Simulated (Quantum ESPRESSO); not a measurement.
## Near-edge structure at the O K edge of Nd2SO2 (P-3m1)

What does one-electron theory with a core hole give for the O K edge of Nd2SO2 (P-3m1)?

Program: Quantum ESPRESSO 7.5. Level of theory: X-ray absorption near-edge structure, plane-wave PAW LDA, one-electron final states by a Lanczos continued fraction, without spin-orbit coupling. Results are calculated unless marked as measured.

This is a report of a sequence of runs, with most program output left out.

## (1) Starting point

The structure is trigonal, space group P-3m1 (No. 164). The conventional cell has a = 3.946 Å, b = 3.946 Å, c = 6.790 Å, α = 90.00°, β = 90.00°, γ = 120.00°. Nearest to Nd lie 4 O at 2.33 to 2.38 Å and 3 S at 3.01 Å. Nearest to S lie 6 Nd at 3.01 Å. Nearest to O lie 4 Nd at 2.33 to 2.38 Å. Farther neighbours and most contacts between anions are not listed.

## (2) The field without a hole

The ground state comes first: it tells whether the system has a gap, which decides how the excited electron is treated.

Input file scf.in:

```
&control
   calculation='scf', prefix='x', pseudo_dir='../pp', outdir='tmp', tprnfor=.true.
/
&system
   ibrav=0, nat=5, ntyp=4, nbnd=24
   ecutwfc=50, ecutrho=360
   occupations='smearing', smearing='mv', degauss=0.015
/
&electrons
   conv_thr=5.0e-08, electron_maxstep=120
   mixing_beta=0.5
/
ATOMIC_SPECIES
Nd 1.0 Nd.lda-spdn-kjpaw.UPF
S 1.0 S.lda-nl-kjpaw.UPF
O3 1.0 O.lda-n-kjpaw.UPF
O 1.0 O.lda-n-kjpaw.UPF
CELL_PARAMETERS angstrom
  3.94600000 0.00000000 0.00000000
  -1.97300000 3.41733624 0.00000000
  0.00000000 0.00000000 6.79000000
ATOMIC_POSITIONS crystal
Nd   0.66666667 0.33333333 0.71000000
Nd   0.33333333 0.66666667 0.29000000
S    0.00000000 0.00000000 0.00000000
O3   0.66666667 0.33333333 0.36000000
O    0.33333333 0.66666667 0.64000000
K_POINTS automatic
8 8 4 0 0 0
```

Input file Nd.lda-spdn-kjpaw.ld1.in:

```
&input
   title='Nd', zed=60., rel=1, iswitch=3, dft='PZ',
   config='[Xe] 4f3.0 5d1.0 6s1.5 6p0.5'
/
&inputp
   file_pseudopw='Nd.lda-spdn-kjpaw.UPF', author='',
   lpaw=.true.,
   pseudotype=3,
   lloc=-1,
   rcloc=2.0,
   which_augfun='PSQ',
   rmatch_augfun_nc=.true.,
   nlcc=.true.,
   new_core_ps=.true.,
   rcore=1.1,
   tm=.true.,
   lgipaw_reconstruction=.true., use_paw_as_gipaw=.true.
/
6
5S  1  0  2.00  0.00  1.40  1.70  0.0
6S  2  0  1.50  0.00  1.40  1.70  0.0
5P  2  1  6.00  0.00  1.40  1.90  0.0
6P  3  1  0.50  0.00  1.40  1.90  0.0
5D  3  2  1.00  0.00  1.40  1.80  0.0
5D  3  2  0.00  2.00  1.40  1.80  0.0
```

Input file S.lda-nl-kjpaw.ld1.in:

```
&input
   title='S', zed=16., rel=1, iswitch=3, dft='PZ',
   config='[Ne] 3s2 3p4 3d-1'
/
&inputp
   file_pseudopw='S.lda-nl-kjpaw.UPF', author='',
   lpaw=.true.,
   pseudotype=3,
   lloc=2,
   which_augfun='PSQ',
   rmatch_augfun_nc=.true.,
   nlcc=.true.,
   new_core_ps=.true.,
   rcore=1.5,
   tm=.true.,
   lgipaw_reconstruction=.true., use_paw_as_gipaw=.true.
/
5
3S  1  0  2.00  0.00  1.50  1.70  0.0
3S  1  0  0.00  6.00  1.50  1.70  0.0
3P  2  1  4.00  0.00  1.50  1.70  0.0
3P  2  1  0.00  3.00  1.50  1.70  0.0
3D  3  2  0.00  1.50  1.60  1.60  0.0
```

Input file O.lda-n-kjpaw.ld1.in:

```
&input
   title='O', zed=8., rel=1, iswitch=3, dft='PZ',
   config='[He] 2s2 2p4'
/
&inputp
   file_pseudopw='O.lda-n-kjpaw.UPF', author='',
   lpaw=.true.,
   pseudotype=3,
   lloc=-1,
   rcloc=1.1,
   which_augfun='PSQ',
   rmatch_augfun_nc=.true.,
   nlcc=.true.,
   new_core_ps=.true.,
   rcore=0.7,
   tm=.true.,
   lgipaw_reconstruction=.true., use_paw_as_gipaw=.true.
/
4
2S  1  0  2.00  0.00  1.00  1.30  0.0
2S  1  0  0.00  1.00  1.00  1.30  0.0
2P  2  1  4.00  0.00  0.90  1.35  0.0
2P  2  1  0.00  0.05  0.90  1.35  0.0
```

Command:

```bash
$ OMP_NUM_THREADS=1 mpirun --oversubscribe --bind-to none -np 4 pw.x -nk 4 -in scf.in > scf.out
```

It took 21 s on 4 MPI ranks of Arm Neoverse V2, shared host; peak memory 0.16 GiB; 86 s of CPU time.

Absorbing atoms carry a label of their own (element plus a letter or digit), as the spectrum program needs them as separate species.

The mesh shows a gap of 2.00 eV, so the hole is first treated in a charged cell, without the excited electron.

## (3) Spectrum without a core hole, O atom 4

This cheap baseline ignores the attraction of the hole: it shows the absorber's empty states as they are in the ground state.

The absorber has 3 Nd at 2.33 Å and 1 Nd at 2.38 Å (distorted tetrahedral, site symmetry 3m).

Input file xspectra.in:

```
&input_xspectra
   calculation='xanes_dipole', edge='K'
   prefix='x', outdir='tmp', xiabs=3, xe0=10.4025
   xonly_plot=.false., x_save_file='xanes.sav'
   xniter=3000, xcheck_conv=20, xerror=0.005
   xcoordcrys=.false., xepsilon(1)=1, xepsilon(2)=0, xepsilon(3)=0
/
&plot
   xnepoint=413, xemin=-10, xemax=45, terminator=.true., cut_occ_states=.true.
   xgamma=0.4
/
&pseudos
   filecore='../O.wfc'
/
&cut_occ
   cut_desmooth=0.1, cut_stepl=0.05, cut_stepu=0.05, cut_ierror=1e-5
/
7 7 4 0 0 0
```

Command:

```bash
$ OMP_NUM_THREADS=1 mpirun --oversubscribe --bind-to none -np 4 xspectra.x -nk 4 -in xspectra.in > xspectra.out
```

Elapsed: 81 s, on 4 MPI ranks; peak memory 0.12 GiB; 5.4 min of CPU time.

The O K spectrum, O atom 4, no core hole (energy from the lowest empty level; intensity scaled to a mean of 1 over the first 20 eV; the points at xe0, where the cut of filled states can leave a spike, are interpolated; polarised curves are means over the symmetry-equivalent atoms):

```csv
E (eV),isotropic,ε ⊥ c,ε ∥ c
-2.0,0.06,0.07,0.05
-1.4,0.09,0.10,0.06
-0.8,0.14,0.16,0.09
-0.2,0.28,0.34,0.14
0.4,0.66,0.85,0.30
1.0,1.11,1.38,0.56
1.6,0.81,0.87,0.70
2.2,0.93,0.81,1.17
2.8,1.13,0.95,1.50
3.4,1.43,1.20,1.91
4.0,1.43,1.23,1.82
4.6,1.88,1.92,1.80
5.2,1.92,1.96,1.84
5.8,1.51,1.66,1.20
6.4,1.31,1.59,0.77
7.0,1.05,1.15,0.84
7.6,1.03,1.03,1.02
8.2,0.80,0.73,0.95
8.8,0.85,0.77,1.03
9.4,1.00,0.81,1.38
10.0,1.01,1.00,1.05
10.6,0.83,0.85,0.80
11.2,0.97,1.04,0.83
11.8,1.02,1.08,0.91
12.4,0.90,0.94,0.81
13.0,0.92,0.92,0.92
13.6,0.90,0.87,0.97
14.2,0.81,0.83,0.77
14.8,0.69,0.76,0.56
15.4,0.73,0.79,0.63
16.0,0.83,0.85,0.79
16.6,0.80,0.85,0.70
17.2,0.74,0.78,0.66
17.8,0.76,0.74,0.81
18.4,0.81,0.69,1.05
19.0,0.82,0.68,1.11
19.6,0.77,0.70,0.91
20.2,0.78,0.71,0.90
20.8,0.74,0.66,0.90
21.4,0.63,0.60,0.68
22.0,0.65,0.68,0.59
22.6,0.70,0.81,0.50
23.2,0.76,0.88,0.52
23.8,0.75,0.84,0.56
24.4,0.70,0.75,0.61
25.0,0.66,0.73,0.53
25.6,0.67,0.71,0.58
26.2,0.74,0.73,0.77
26.8,0.72,0.73,0.71
27.4,0.72,0.72,0.71
28.0,0.82,0.80,0.85
28.6,0.76,0.82,0.63
29.2,0.78,0.87,0.61
29.8,0.77,0.83,0.66
30.4,0.71,0.75,0.64
31.0,0.61,0.59,0.65
31.6,0.59,0.55,0.68
```

Main maxima below 24 eV (height): 1.0 eV (1.11), 3.5 eV (1.47), 4.9 eV (2.06), 10.0 eV (1.02), 11.8 eV (1.02) and 13.3 eV (0.93). A K edge sees empty p states on the absorber.

## (4) Another broadening

The final state's lifetime shortens with energy, so measured features broaden above the edge; the saved Lanczos coefficients are redrawn with a width that grows.

Input file xspectra_plot.in:

```
&input_xspectra
   calculation='xanes_dipole', edge='K'
   prefix='x', outdir='tmp', xiabs=3, xe0=10.4025
   xonly_plot=.true., x_save_file='xanes.sav'
   xniter=3000, xcheck_conv=20, xerror=0.005
   xcoordcrys=.false., xepsilon(1)=1, xepsilon(2)=0, xepsilon(3)=0
/
&plot
   xnepoint=413, xemin=-10, xemax=45, terminator=.true., cut_occ_states=.true.
   gamma_mode='variable', gamma_energy(1)=4, gamma_energy(2)=25, gamma_value(1)=0.3, gamma_value(2)=2.5
/
&pseudos
   filecore='../O.wfc'
/
&cut_occ
   cut_desmooth=0.1, cut_stepl=0.05, cut_stepu=0.05, cut_ierror=1e-5
/
7 7 4 0 0 0
```

Command:

```bash
$ OMP_NUM_THREADS=1 xspectra.x -in xspectra_plot.in > xspectra_plot.out
```

It took 5 s on 1 MPI rank; peak memory 0.05 GiB.

With a Lorentzian half width 0.3 eV up to 4 eV, rising linearly to 2.5 eV at 25 eV (counted from xe0, 1.0 eV below the zero used here), the maxima are 1.0 eV (1.26), 3.5 eV (1.52), 4.9 eV (1.96) and 9.6 eV (0.95).

## (5) Supercell without a hole, the energy reference

The photon energy needs a difference of total energies, so the cell and mesh of the coming hole run are first run without a hole.

Input file scf.in:

```
&control
   calculation='scf', prefix='x', pseudo_dir='../pp', outdir='tmp', tprnfor=.true.
/
&system
   ibrav=0, nat=15, ntyp=3, nbnd=64
   ecutwfc=50, ecutrho=360
   occupations='fixed'
/
&electrons
   conv_thr=1.5e-07, electron_maxstep=120
   mixing_beta=0.5
/
ATOMIC_SPECIES
Nd 1.0 Nd.lda-spdn-kjpaw.UPF
S 1.0 S.lda-nl-kjpaw.UPF
O 1.0 O.lda-n-kjpaw.UPF
CELL_PARAMETERS angstrom
  0.00000000 0.00000000 6.79000000
  0.00000000 6.83467249 0.00000000
  -5.91900000 -3.41733624 0.00000000
ATOMIC_POSITIONS crystal
Nd   0.71000000 0.00000000 0.66666667
Nd   0.71000000 0.33333333 0.33333333
Nd   0.71000000 0.66666667 0.00000000
Nd   0.29000000 0.33333333 0.00000000
Nd   0.29000000 0.66666667 0.66666667
Nd   0.29000000 0.00000000 0.33333333
S    0.00000000 0.00000000 0.00000000
S    0.00000000 0.33333333 0.66666667
S    0.00000000 0.66666667 0.33333333
O    0.36000000 0.00000000 0.66666667
O    0.36000000 0.33333333 0.33333333
O    0.36000000 0.66666667 0.00000000
O    0.64000000 0.33333333 0.00000000
O    0.64000000 0.66666667 0.66666667
O    0.64000000 0.00000000 0.33333333
K_POINTS automatic
3 3 3 0 0 0
```

Command:

```bash
$ OMP_NUM_THREADS=1 mpirun --oversubscribe --bind-to none -np 4 pw.x -nk 4 -in scf.in > scf.out
```

Elapsed: 51 s, on 4 MPI ranks; peak memory 0.41 GiB.

Reference energy: -1614929.024 eV with the cores included.

## (6) The atom with a core hole

The frozen core must hold the hole, so the absorber gets a data set of its own.

Input file O.lda-n-kjpaw-1sch.ld1.in:

```
&input
   title='O', zed=8., rel=1, iswitch=3, dft='PZ',
   config='1s1 2s2 2p5'
/
&inputp
   file_pseudopw='O.lda-n-kjpaw-1sch.UPF', author='',
   lpaw=.true.,
   pseudotype=3,
   lloc=-1,
   rcloc=1.1,
   which_augfun='PSQ',
   rmatch_augfun_nc=.true.,
   nlcc=.true.,
   new_core_ps=.true.,
   rcore=0.7,
   tm=.true.,
   zval=7,
   lgipaw_reconstruction=.true., use_paw_as_gipaw=.true.
/
4
2S  1  0  2.00  0.00  1.00  1.30  0.0
2S  1  0  0.00  1.00  1.00  1.30  0.0
2P  2  1  5.00  0.00  0.90  1.35  0.0
2P  2  1  0.00  0.05  0.90  1.35  0.0
```

Command:

```bash
$ ld1.x < O.lda-n-kjpaw-1sch.ld1.in > O.lda-n-kjpaw-1sch.ld1.out
```

It took 0.61 s on 1 MPI rank; peak memory 0.12 GiB.

Removing the core electron and adding it to the valence shell costs the free atom 530.6 eV.

## (7) Supercell with FCH, O atom 4

The holes are 6.8 Å apart. The excited electron is left out and a uniform background balances the charge.

Changes to scf.in since step 5:

```diff
@@ -4,5 +4,6 @@
 &system
-   ibrav=0, nat=15, ntyp=3, nbnd=64
+   ibrav=0, nat=15, ntyp=4, nbnd=64
    ecutwfc=50, ecutrho=360
    occupations='fixed'
+   tot_charge=1
 /
@@ -15,2 +16,3 @@
 S 1.0 S.lda-nl-kjpaw.UPF
+O0 1.0 O.lda-n-kjpaw-1sch.UPF
 O 1.0 O.lda-n-kjpaw.UPF
@@ -30,3 +32,3 @@
 S    0.00000000 0.66666667 0.33333333
-O    0.36000000 0.00000000 0.66666667
+O0   0.36000000 0.00000000 0.66666667
 O    0.36000000 0.33333333 0.33333333
```

Command:

```bash
$ OMP_NUM_THREADS=1 mpirun --oversubscribe --bind-to none -np 4 pw.x -nk 4 -in scf.in > scf.out
```

The job ended after 52 s (4 MPI ranks; peak memory 0.42 GiB; 3.4 min of CPU time).

Energy with the hole: -1614405.953 eV, cores included.

## (8) Spectrum with FCH, O atom 4

The Lanczos recursion gives the spectrum without computing empty bands; each polarisation needs a run of its own on the full k mesh. xe0 is set between filled and empty states, and states below it are cut. The file of filecore holds the core orbital, taken from the hole-free data set.

Changes to xspectra.in since step 3:

```diff
@@ -2,3 +2,3 @@
    calculation='xanes_dipole', edge='K'
-   prefix='x', outdir='tmp', xiabs=3, xe0=10.4025
+   prefix='x', outdir='tmp', xiabs=3, xe0=10.3556
    xonly_plot=.false., x_save_file='xanes.sav'
@@ -17,2 +17,2 @@
 /
-7 7 4 0 0 0
+4 4 4 0 0 0
```

xspectra_1.in, as its differences from xspectra.in of step 8:

```diff
@@ -5,3 +5,3 @@
    xniter=3000, xcheck_conv=20, xerror=0.005
-   xcoordcrys=.false., xepsilon(1)=1, xepsilon(2)=0, xepsilon(3)=0
+   xcoordcrys=.false., xepsilon(1)=0, xepsilon(2)=0, xepsilon(3)=1
 /
```

Command:

```bash
$ OMP_NUM_THREADS=1 mpirun --oversubscribe --bind-to none -np 4 xspectra.x -nk 4 -in xspectra.in > xspectra.out
```

Elapsed: 2.6 min, on 4 MPI ranks; peak memory 0.28 GiB.

The O K spectrum, O atom 4, full core hole (charged cell) (energy from the lowest empty level; intensity scaled to a mean of 1 over the first 20 eV; the points at xe0, where the cut of filled states can leave a spike, are interpolated; polarised curves are means over the symmetry-equivalent atoms):

```csv
E (eV),isotropic,ε ⊥ c,ε ∥ c
-2.0,0.06,0.07,0.05
-1.0,0.13,0.14,0.09
0.0,0.38,0.47,0.19
1.0,1.26,1.55,0.67
2.0,0.88,0.71,1.23
3.0,1.51,1.22,2.10
4.0,1.68,1.64,1.75
5.0,1.89,2.16,1.36
6.0,0.99,1.14,0.69
7.0,0.82,0.85,0.77
8.0,0.83,0.74,1.00
9.0,0.82,0.73,1.00
10.0,0.97,0.99,0.95
11.0,0.93,1.03,0.72
12.0,1.00,1.03,0.93
13.0,0.83,0.83,0.83
14.0,0.85,0.84,0.86
15.0,0.70,0.76,0.57
16.0,0.89,0.88,0.90
17.0,0.79,0.80,0.78
18.0,0.79,0.67,1.02
19.0,0.86,0.76,1.06
20.0,0.74,0.72,0.80
21.0,0.76,0.77,0.74
22.0,0.77,0.85,0.60
23.0,0.83,0.95,0.59
24.0,0.77,0.80,0.69
25.0,0.80,0.84,0.71
26.0,0.84,0.82,0.87
27.0,0.81,0.83,0.78
28.0,0.80,0.80,0.79
29.0,0.75,0.81,0.63
30.0,0.75,0.80,0.64
31.0,0.61,0.55,0.72
32.0,0.56,0.47,0.73
```

Main maxima below 24 eV (height): 1.0 eV (1.27), 4.8 eV (2.03), 10.3 eV (0.99), 11.7 eV (1.02), 13.6 eV (0.95) and 16.3 eV (0.93). 

The hole costs E(hole) − E(ground) = 523.07 eV, and the lowest empty level of the hole cell lies at 11.19 eV, which puts the zero at 534.26 eV. One term is added: -8.83 eV, since the hole is spin-paired here and a spin-polarised one costs that much less in the free atom (computed apart). The photon energy is then 525.43 eV. The functional and the charged cell's background leave an error in such absolute values: in the free atom LDA prices this hole 4.1 eV below PBE (computed apart), and PBE is itself good to a few eV.

## (9) Another broadening

Changes to xspectra_plot.in since step 4:

```diff
@@ -2,3 +2,3 @@
    calculation='xanes_dipole', edge='K'
-   prefix='x', outdir='tmp', xiabs=3, xe0=10.4025
+   prefix='x', outdir='tmp', xiabs=3, xe0=10.3556
    xonly_plot=.true., x_save_file='xanes.sav'
@@ -17,2 +17,2 @@
 /
-7 7 4 0 0 0
+4 4 4 0 0 0
```

Command:

```bash
$ OMP_NUM_THREADS=1 xspectra.x -in xspectra_plot.in > xspectra_plot.out
```

Elapsed: 2.3 s, on 1 MPI rank; peak memory 0.05 GiB.

With a Lorentzian half width 0.3 eV up to 4 eV, rising linearly to 2.5 eV at 25 eV (counted from xe0, 0.8 eV below the zero used here), the maxima are 1.0 eV (1.45), 3.6 eV (1.72), 4.7 eV (1.96) and 10.3 eV (0.93).

## (10) Spectrum with FCH, other settings, O atom 4

A test of how far the spectrum depends on this setting.

Changed against the first core-hole run: reconstruction radius r_paw to 5 bohr.

Changes to xspectra.in since step 8:

```diff
@@ -12,3 +12,3 @@
 &pseudos
-   filecore='../O.wfc'
+   filecore='../O.wfc', r_paw(1)=5
 /
```

Command:

```bash
$ OMP_NUM_THREADS=1 mpirun --oversubscribe --bind-to none -np 4 xspectra.x -nk 4 -in xspectra.in > xspectra.out
```

It took 96 s on 4 MPI ranks; peak memory 0.28 GiB; 6.4 min of CPU time.

A radius that reaches the neighbours lies outside the range of the PAW reconstruction, so the change is an artefact.

The scaled spectrum changes by 75 % r.m.s. Another feature, at 1.0 eV (3.56), becomes the highest below 16 eV; the one at 4.8 eV is gone.

```csv
E (eV),first run,this run
-2.0,0.06,0.14
-0.5,0.19,0.50
1.0,1.26,3.54
2.5,1.32,2.53
4.0,1.68,2.40
5.5,1.27,1.40
7.0,0.82,0.91
8.5,0.78,0.81
10.0,0.97,0.77
11.5,1.01,0.60
13.0,0.83,0.36
14.5,0.72,0.20
16.0,0.89,0.14
17.5,0.75,0.08
19.0,0.86,0.06
20.5,0.78,0.06
22.0,0.77,0.09
23.5,0.80,0.14
25.0,0.80,0.17
26.5,0.84,0.22
28.0,0.80,0.25
29.5,0.73,0.30
31.0,0.61,0.30
```

[end of part 1 of 2]

[Logs are printed without paths, hosts, clocks, repeated set-up lines and the standing remarks that a program may print on its own settings, such as how far it seeks lower states.]

[Hosts, paths, dates, database ids (printed as entryN), source tags and the programs' standing remarks are cut or masked in the printed files.]

[Lists of maxima count a maximum above −3 eV only where it reaches 4 % of the highest in the window and stands out from its surroundings by 2 % of it (1.5 % where it reaches 55 %); shoulders and weaker maxima are passed over, and of the rest the first, up to two pre-edge ones and the few strongest are named.]
